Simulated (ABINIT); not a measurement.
**PbBrCl (P4/nmm): G0W0 with and without spin-orbit coupling**

Aim: spinor G0W0 for PbBrCl (P4/nmm) beside the scalar-relativistic result.

Main program and level: ABINIT 10.8.3; PBEsol and many-body steps on it, plane waves.

### Step 1. The starting structure

It takes space group P4/nmm (No. 129, tetragonal). The conventional cell has a = 4.703 Å, b = 4.703 Å, c = 7.902 Å, α = 90.00°, β = 90.00°, γ = 90.00°. Nearest to Pb lie 4 Cl at 2.99 Å and 5 Br at 3.18 to 3.48 Å. Br has 5 Pb at 3.18 to 3.48 Å nearest. Cl has 4 Pb at 2.99 Å nearest. Farther neighbours and most contacts between anions are not listed.

The cell and positions are those that the Materials Project relaxed with its own functionals (PBE, PBE+U or r2SCAN), kept fixed. Spin-orbit coupling is left out unless a step names it.

### Step 2. Empty states on the mesh, 2×2×1 mesh, 143 bands

This step: ABINIT 10.8.3; DFT, PBEsol, plane waves, norm-conserving pseudopotentials.

The sums over transitions need many empty states on a uniform mesh; this step solves for them.

run.abi

```
acell 3*1.0 Angstrom
rprim 
  4.703055000000 0.000000000000 0.000000000000
  0.000000000000 4.703055000000 0.000000000000
  0.000000000000 0.000000000000 7.902407000000
ntypat 3
znucl 82 35 17
natom 6
typat 1 1 2 2 3 3
xred 
  0.500000000000 0.000000000000 0.766938000000
  0.000000000000 0.500000000000 0.233062000000
  0.000000000000 0.500000000000 0.635174000000
  0.500000000000 0.000000000000 0.364826000000
  0.000000000000 0.000000000000 0.000000000000
  0.500000000000 0.500000000000 0.000000000000
pp_dirpath "pseudos"
pseudos "Pb.upf, Br.upf, Cl.upf"
ecut 34
ngkpt 2 2 1
nshiftk 1
shiftk 0 0 0
kptopt 1
chksymbreak 0
iscf -2
irdden 1
istwfk *1
nband 143
nbdbuf 12
tolwfr 1e-09
nstep 60
prtvol 0
indata_prefix "in"
outdata_prefix "out"
tmpdata_prefix "tmp"
```

On the command line:

```bash
$ OMP_NUM_THREADS=1 mpirun -n 8 abinit run.abi > log
```

Numbers of over 12 decimals in the logs are rounded to 6 here.

Output:

```text
.Version 10.8.3 of ABINIT. v10.8.2 released Aug 2026.

 Symmetries : space group P4/n m m (#129); Bravais tP (primitive tetrag.)
[... echo of the input left out ...]
== DATASET  1 ==================================================================
-   mpi_nproc: 8, omp_nthreads: 1 (-1 if OMP is not activated)
-    --> not optimal distribution: autoparal keyword recommended in input file <--

--- !DatasetInfo
iteration_state: {dtset: 1, }
dimensions: {natom: 6, nkpt: 3, mband: 143, nsppol: 1, nspinor: 1, nspden: 1, mpw: 11227, }
cutoff_energies: {ecut:  34.0, pawecutdg:  -1.0, }
[...]
1.18043    1.20523    1.20975    1.20975    1.21189    1.21239    1.23127    1.23127
   1.24720    1.26989    1.27628    1.27918    1.29004    1.29022    1.29084    1.30653
   1.30653    1.30943    1.30943    1.35216    1.36261    1.36269    1.37800
 prteigrs : prtvol=0 or 1, do not print more k-points.

== END DATASET(S) ==============================================================
================================================================================

 -outvars: echo values of variables after computation  --------
            nband         143
             nkpt           3
          spgroup         129
 [... the other variables as echoed above ...]

 Calculation completed.
```

Run time: 79 s. Hardware: 8 MPI ranks of Arm Neoverse V1, shared host; peak memory 0.71 GiB.

This step gave:

```
gap                                                           : 3.723 eV
k of the valence top                                          : 0.5, 0.5, 0
k of the conduction bottom                                    : 0.5, 0, 0
least direct gap                                              : 3.832 eV
k points computed                                             : 3
lowest point of the top converged band, above the valence top : 32.07 eV
```

On this mesh the gap is 3.723 eV.

The density comes from a self-consistent run that is not shown.

### Step 3. Screening, 2×2×1 mesh, 131 bands, screening to 98 eV

The RPA dielectric matrix is built and inverted for each q.

This step: RPA screening on PBEsol, plane waves, norm-conserving pseudopotentials.

run.abi, as its differences from that of step 2:

```diff
@@ -24,10 +24,11 @@
 chksymbreak 0
-iscf -2
-irdden 1
 istwfk *1
-nband 143
-nbdbuf 12
-tolwfr 1e-09
-nstep 60
-prtvol 0
+occopt 1
+irdwfk 1
+optdriver 3
+nband 131
+ecuteps 3.6
+inclvkb 0
+awtr 1
+symchi 1
 indata_prefix "in"
```

Output:

```text
.Version 10.8.3 of ABINIT. v10.8.2 released Aug 2026.

 Symmetries : space group P4/n m m (#129); Bravais tP (primitive tetrag.)
[... echo of the input left out ...]
== DATASET  1 ==================================================================
-   mpi_nproc: 8, omp_nthreads: 1 (-1 if OMP is not activated)

--- !DatasetInfo
iteration_state: {dtset: 1, }
dimensions: {natom: 6, nkpt: 3, mband: 131, nsppol: 1, nspinor: 1, nspden: 1, mpw: 11227, }
cutoff_energies: {ecut:  34.0, pawecutdg:  -1.0, }
electrons: {nelect:   9.20000000E+01, charge:   0.00000000E+00, occopt:   1.00000000E+00, tsmear:   1.00000000E-02, }

 SCREENING: Calculation of the susceptibility and dielectric matrices

 Based on a program developped by R.W. Godby, V. Olevano, G. Onida, and L. Reining.
 Incorporated in ABINIT by V. Olevano, G.-M. Rignanese, and M. Torrent.
.Using double precision arithmetic ; gwpc =  8

[... cell and pseudopotentials left out ...]
--------------------------------------------------------------------------------

 ==== K-mesh for the wavefunctions ====
 Number of points in the irreducible wedge :     3
[... list of points left out ...]
 Together with 16 symmetry operations and time-reversal symmetry
 yields     4 points in the full Brillouin Zone.

 ==== Q-mesh for the screening function ====
 Number of points in the irreducible wedge :     3
[... list of points left out ...]
 Together with 16 symmetry operations and time-reversal symmetry
 yields     4 points in the full Brillouin Zone.

 setmesh: FFT mesh size selected  =    32x   32x   54
          total number of points  =        55296

 vcoul_init : cutoff-mode = AUXILIARY_FUNCTION
 q-points for optical limit:   1
     1)      0.000010    0.000020    0.000030

- screening: taking advantage of time-reversal symmetry
- Maximum band index for partially occupied states nbvw = 46
- Remaining bands to be divided among processors   nbcw = 85
- Number of bands treated by each node ~10

 Number of electrons calculated from density =   92.0000; Expected =   92.0000
 average of density, n =  0.077996
 r_s =    1.4519
 omega_plasma =   26.9396 [eV]

 calculating chi0 at frequencies [eV] :
  1    0.000000E+00    0.000000E+00
  2    0.000000E+00    2.693962E+01

--------------------------------------------------------------------------------
  q-point number  1        q = ( 0.000000, 0.000000, 0.000000) [r.l.u.]
--------------------------------------------------------------------------------
[... chi0 elements left out ...]
 For q-point:  0.000010 0.000020 0.000030
  dielectric constant =   5.7675
  dielectric constant without local fields =   6.6853

  Average fulfillment of the sum rule on Im[epsilon] for q-point    1 :     41.66  [%]
[... wings left out ...]
  q-point number  2        q = ( 0.500000, 0.000000, 0.000000) [r.l.u.]
--------------------------------------------------------------------------------
[... chi0 elements left out ...]
  Average fulfillment of the sum rule on Im[epsilon] for q-point    2 :     45.13  [%]

 [... 1 further q-points ...]
```

Elapsed: 11 s, on 8 MPI ranks; peak memory 2 GiB; 87 s of CPU time.

Numbers from this step:

* ε∞ with local fields, on this mesh, along the program's q direction: 5.768
* the same without local fields: 6.685
* plasma frequency: 26.94 eV
* plane waves in the screening matrix: 385

Local fields lower ε∞ by 14 %. On a Γ-centred mesh this coarse the value itself is usually too large, while a short band sum pulls it down.

### Step 4. Scalar-relativistic

The self-energy is evaluated for the states that the input lists, and the levels follow from it, in one-shot runs by the linearised quasiparticle equation.

This step: G0W0 on PBEsol, plane waves, norm-conserving pseudopotentials.

run.abi, as its differences from that of step 3:

```diff
@@ -27,8 +27,19 @@
 irdwfk 1
-optdriver 3
+optdriver 4
 nband 131
+gwcalctyp 0
+ecutsigx 34
+symsigma 1
+nkptgw 3
+kptgw 
+  0.5000000000 0.5000000000 0.0000000000
+  0.5000000000 0.0000000000 0.0000000000
+  0.0000000000 0.0000000000 0.0000000000
+bdgw 
+  45 48
+  45 48
+  44 49
 ecuteps 3.6
-inclvkb 0
-awtr 1
-symchi 1
+irdscr 1
+ppmodel 1
 indata_prefix "in"
```

Output:

```text
.Version 10.8.3 of ABINIT. v10.8.2 released Aug 2026.

 Symmetries : space group P4/n m m (#129); Bravais tP (primitive tetrag.)
[... echo of the input left out ...]
== DATASET  1 ==================================================================
-   mpi_nproc: 8, omp_nthreads: 1 (-1 if OMP is not activated)

--- !DatasetInfo
iteration_state: {dtset: 1, }
dimensions: {natom: 6, nkpt: 3, mband: 131, nsppol: 1, nspinor: 1, nspden: 1, mpw: 11227, }
cutoff_energies: {ecut:  34.0, pawecutdg:  -1.0, }
electrons: {nelect:   9.20000000E+01, charge:   0.00000000E+00, occopt:   1.00000000E+00, tsmear:   1.00000000E-02, }

 SIGMA: Calculation of the GW corrections

 Based on a program developped by R.W. Godby, V. Olevano, G. Onida, and L. Reining.
 Incorporated in ABINIT by V. Olevano, G.-M. Rignanese, and M. Torrent.
.Using double precision arithmetic ; gwpc =  8

[... cell and pseudopotentials left out ...]
--------------------------------------------------------------------------------

 ==== K-mesh for the wavefunctions ====
 Number of points in the irreducible wedge :     3
[... list of points left out ...]
 Together with 16 symmetry operations and time-reversal symmetry
 yields     4 points in the full Brillouin Zone.

 ==== Q-mesh for screening function ====
 Number of points in the irreducible wedge :     3
[... list of points left out ...]
 Together with 16 symmetry operations and time-reversal symmetry
 yields     4 points in the full Brillouin Zone.

 vcoul_init : cutoff-mode = AUXILIARY_FUNCTION
 q-points for optical limit:   1
     1)      0.000010    0.000020    0.000030
 setmesh: FFT mesh size selected  =    48x   48x   80
          total number of points  =       184320

 Number of electrons calculated from density =   92.0000; Expected =   92.0000
 average of density, n =  0.077996
 r_s =    1.4519
 omega_plasma =   26.9396 [eV]

 === KS Band Gaps ===
  >>>> For spin  1
   Minimum direct gap =   3.8323 [eV], located at k-point      :   0.5000  0.0000  0.0000
   Fundamental gap    =   3.7234 [eV], Top of valence bands at :   0.5000  0.5000  0.0000
                                       Bottom of conduction at :   0.5000  0.0000  0.0000
 SIGMA fundamental parameters:
 PLASMON POLE MODEL  1
 number of plane-waves for SigmaX                11227
 number of plane-waves for SigmaC and W            385
 number of plane-waves for wavefunctions         11227
 number of bands                                   131
 number of independent spin polarizations            1
 number of spinorial components                      1
 number of k-points in IBZ                           3
 number of q-points in IBZ                           3
 number of symmetry operations                      16
 number of k-points in BZ                            4
 number of q-points in BZ                            4
 number of frequencies for dSigma/dE                 9
 frequency step for dSigma/dE [eV]                0.25
 number of omega for Sigma on real axis              0
 max omega for Sigma on real axis  [eV]           0.00
 zcut for avoiding poles [eV]                     0.10

 EPSILON^-1 parameters (SCR file):
 dimension of the eps^-1 matrix on file            385
 dimension of the eps^-1 matrix used               385
 number of plane-waves for wavefunctions         11227
 number of bands                                   131
 number of q-points in IBZ                           3
 number of frequencies                               2
 number of real frequencies                          1
 number of imag frequencies                          1

 matrix elements of self-energy operator (all in [eV])

 Perturbative Calculation

--- !SelfEnergy_ee
iteration_state: {dtset: 1, }
kpoint     : [   0.500,    0.500,    0.000, ]
spin       : 1
KS_gap     :    4.401
QP_gap     :    6.226
Delta_QP_KS:    1.825
data: !SigmaeeData |
     Band     E0 <VxcDFT>   SigX SigC(E0)      Z dSigC/dE  Sig(E)    E-E0       E
       45   2.656 -14.801 -19.239   3.263   0.793  -0.261 -15.732  -0.931   1.725
       46   2.656 -14.801 -19.239   3.263   0.793  -0.261 -15.732  -0.931   1.725
       47   7.057 -12.098  -8.061  -2.946   0.820  -0.220 -11.203   0.894   7.951
       48   7.057 -12.098  -8.061  -2.946   0.820  -0.220 -11.203   0.894   7.951

--- !SelfEnergy_ee
iteration_state: {dtset: 1, }
kpoint     : [   0.500,    0.000,    0.000, ]
spin       : 1
KS_gap     :    3.832
QP_gap     :    5.461
Delta_QP_KS:    1.629
data: !SigmaeeData |
     Band     E0 <VxcDFT>   SigX SigC(E0)      Z dSigC/dE  Sig(E)    E-E0       E
       45   2.547 -14.657 -18.849   3.204   0.791  -0.264 -15.438  -0.781   1.766
       46   2.547 -14.657 -18.849   3.204   0.791  -0.264 -15.438  -0.781   1.766
[...]
--- !SelfEnergy_ee
iteration_state: {dtset: 1, }
kpoint     : [   0.000,    0.000,    0.000, ]
spin       : 1
KS_gap     :    4.429
QP_gap     :    6.257
Delta_QP_KS:    1.828
data: !SigmaeeData |
     Band     E0 <VxcDFT>   SigX SigC(E0)      Z dSigC/dE  Sig(E)    E-E0       E
[...]
47   6.690 -11.588  -7.490  -3.022   0.823  -0.215 -10.702   0.886   7.576
       48   6.772 -11.684  -7.581  -2.926   0.820  -0.220 -10.718   0.965   7.738
       49   6.772 -11.684  -7.581  -2.926   0.820  -0.220 -10.718   0.965   7.738

 New Fermi energy :        1.680523E-01 Ha ,    4.572935E+00 eV

 === QP Band Gaps ===
  >>>> For spin  1
   Minimum direct gap =   5.4611 [eV], located at k-point      :   0.5000  0.0000  0.0000
   Fundamental gap    =   5.4611 [eV], Top of valence bands at :   0.5000  0.0000  0.0000
                                       Bottom of conduction at :   0.5000  0.0000  0.0000

== END DATASET(S) ==============================================================
================================================================================

 -outvars: echo values of variables after computation  --------
           etotal      0.0000000000E+00
            nband         131
             nkpt           3
          spgroup         129
 [... the other variables as echoed above ...]

 Calculation completed.
```

Run time: 12 s. Hardware: 8 MPI ranks; peak memory 1.5 GiB.

Numbers from this step:

```yaml
g0w0_gap_on_the_points_computed: 5.461 eV
starting_gap_on_the_mesh: 3.723 eV
k_of_the_valence_top: 0.5, 0, 0
k_of_the_conduction_bottom: 0.5, 0, 0
z_at_the_valence_top: 0.791
z_at_the_conduction_bottom: 0.82
least_direct_g0w0_gap_on_the_computed_points: 5.461 eV
```

The gap on the mesh goes from 3.72 eV to 5.46 eV, a correction of +1.74 eV.

### Step 5. Empty states on the mesh, 2×2×1 mesh, 288 bands

This step: DFT, PBEsol with spin-orbit coupling, plane waves, norm-conserving pseudopotentials.

run.abi, as its differences from that of step 4:

```diff
@@ -19,2 +19,3 @@
 ecut 34
+nspinor 2
 ngkpt 2 2 1
@@ -24,22 +25,10 @@
 chksymbreak 0
+iscf -2
+irdden 1
 istwfk *1
-occopt 1
-irdwfk 1
-optdriver 4
-nband 131
-gwcalctyp 0
-ecutsigx 34
-symsigma 1
-nkptgw 3
-kptgw 
-  0.5000000000 0.5000000000 0.0000000000
-  0.5000000000 0.0000000000 0.0000000000
-  0.0000000000 0.0000000000 0.0000000000
-bdgw 
-  45 48
-  45 48
-  44 49
-ecuteps 3.6
-irdscr 1
-ppmodel 1
+nband 288
+nbdbuf 26
+tolwfr 1e-09
+nstep 60
+prtvol 0
 indata_prefix "in"
```

Output:

```text
.Version 10.8.3 of ABINIT. v10.8.2 released Aug 2026.

 Symmetries : space group P4/n m m (#129); Bravais tP (primitive tetrag.)
[... echo of the input left out ...]
== DATASET  1 ==================================================================
-   mpi_nproc: 8, omp_nthreads: 1 (-1 if OMP is not activated)
-    --> not optimal distribution: autoparal keyword recommended in input file <--

--- !DatasetInfo
iteration_state: {dtset: 1, }
dimensions: {natom: 6, nkpt: 3, mband: 288, nsppol: 1, nspinor: 2, nspden: 1, mpw: 11227, }
cutoff_energies: {ecut:  34.0, pawecutdg:  -1.0, }
[...]
1.30583    1.30583    1.30795    1.30795    1.31144    1.31144    1.34556    1.34557
   1.35626    1.35628    1.37108    1.37112    1.37785    1.37845    1.38494    1.39825
 prteigrs : prtvol=0 or 1, do not print more k-points.

== END DATASET(S) ==============================================================
================================================================================

 -outvars: echo values of variables after computation  --------
            nband         288
             nkpt           3
          spgroup         129
 [... the other variables as echoed above ...]

 Calculation completed.
```

The job ended after 10 min (8 MPI ranks; peak memory 1.1 GiB).

Numbers from this step:

| Property | Result |
| --- | --- |
| gap | 2.871 eV |
| k of the valence top | 0.5, 0.5, 0 |
| k of the conduction bottom | 0, 0, 0 |
| least direct gap | 3.031 eV |
| k points computed | 3 |
| lowest point of the top converged band, above the valence top | 32.07 eV |

On this mesh the gap is 2.871 eV.

The density comes from a self-consistent run that is not shown, made with spin-orbit coupling and fully relativistic files.

### Step 6. Screening, 2×2×1 mesh, 262 bands, screening to 98 eV

This step: RPA screening on PBEsol with spin-orbit coupling, plane waves, norm-conserving pseudopotentials.

run.abi, as its differences from that of step 5:

```diff
@@ -25,10 +25,11 @@
 chksymbreak 0
-iscf -2
-irdden 1
 istwfk *1
-nband 288
-nbdbuf 26
-tolwfr 1e-09
-nstep 60
-prtvol 0
+occopt 1
+irdwfk 1
+optdriver 3
+nband 262
+ecuteps 3.6
+inclvkb 0
+awtr 1
+symchi 1
 indata_prefix "in"
```

Output:

```text
.Version 10.8.3 of ABINIT. v10.8.2 released Aug 2026.

 Symmetries : space group P4/n m m (#129); Bravais tP (primitive tetrag.)
[... echo of the input left out ...]
== DATASET  1 ==================================================================
-   mpi_nproc: 8, omp_nthreads: 1 (-1 if OMP is not activated)

--- !DatasetInfo
iteration_state: {dtset: 1, }
dimensions: {natom: 6, nkpt: 3, mband: 262, nsppol: 1, nspinor: 2, nspden: 1, mpw: 11227, }
cutoff_energies: {ecut:  34.0, pawecutdg:  -1.0, }
electrons: {nelect:   9.20000000E+01, charge:   0.00000000E+00, occopt:   1.00000000E+00, tsmear:   1.00000000E-02, }

 SCREENING: Calculation of the susceptibility and dielectric matrices

 Based on a program developped by R.W. Godby, V. Olevano, G. Onida, and L. Reining.
 Incorporated in ABINIT by V. Olevano, G.-M. Rignanese, and M. Torrent.
.Using double precision arithmetic ; gwpc =  8

[... cell and pseudopotentials left out ...]
--------------------------------------------------------------------------------

 ==== K-mesh for the wavefunctions ====
 Number of points in the irreducible wedge :     3
[... list of points left out ...]
 Together with 16 symmetry operations and time-reversal symmetry
 yields     4 points in the full Brillouin Zone.

 ==== Q-mesh for the screening function ====
 Number of points in the irreducible wedge :     3
[... list of points left out ...]
 Together with 16 symmetry operations and time-reversal symmetry
 yields     4 points in the full Brillouin Zone.

 setmesh: FFT mesh size selected  =    32x   32x   54
          total number of points  =        55296

 vcoul_init : cutoff-mode = AUXILIARY_FUNCTION
 q-points for optical limit:   1
     1)      0.000010    0.000020    0.000030

- screening: taking advantage of time-reversal symmetry
- Maximum band index for partially occupied states nbvw = 92
- Remaining bands to be divided among processors   nbcw = 170
- Number of bands treated by each node ~21

 Number of electrons calculated from density =   92.0000; Expected =   92.0000
 average of density, n =  0.077996
 r_s =    1.4519
 omega_plasma =   26.9396 [eV]

 calculating chi0 at frequencies [eV] :
  1    0.000000E+00    0.000000E+00
  2    0.000000E+00    2.693962E+01

--------------------------------------------------------------------------------
  q-point number  1        q = ( 0.000000, 0.000000, 0.000000) [r.l.u.]
--------------------------------------------------------------------------------
[... chi0 elements left out ...]
 For q-point:  0.000010 0.000020 0.000030
  dielectric constant =   6.3583
  dielectric constant without local fields =   7.3492

  Average fulfillment of the sum rule on Im[epsilon] for q-point    1 :     41.72  [%]
[... wings left out ...]
  q-point number  2        q = ( 0.500000, 0.000000, 0.000000) [r.l.u.]
--------------------------------------------------------------------------------
[... chi0 elements left out ...]
  Average fulfillment of the sum rule on Im[epsilon] for q-point    2 :     45.20  [%]

 [... 1 further q-points ...]
```

The job ended after 71 s (8 MPI ranks; peak memory 6.1 GiB).

This step gave:

| Item | Value |
| --- | --- |
| ε∞ with local fields, on this mesh, along the program's q direction | 6.358 |
| the same without local fields | 7.349 |
| plasma frequency | 26.94 eV |
| plane waves in the screening matrix | 385 |

[end of part 1 of 2]

[Paths, hosts, dates, memory and timing lines, banners, echoed tables and standing remarks are left out of the program output.]

[Logs are printed without paths, hosts, clocks, repeated set-up lines and the standing remarks that a program may print on its own settings, such as how far it seeks lower states.]

[Runs of the session that timed out or met a known fault of the program may be left out.]

[Hosts, paths, dates, database ids (printed as entryN), source tags and the programs' standing remarks are cut or masked in the printed files.]

[G0W0 gaps are taken among the corrected bands and points alone; a level outside them can change the order at an edge.]

[Where the unnamed code stands beside ABINIT at settings called matched, ABINIT's density can come from a denser mesh and the files from another edition; pairs whose starting gaps differed by over 0.03 eV were left out, so agreement reads better than it is.]
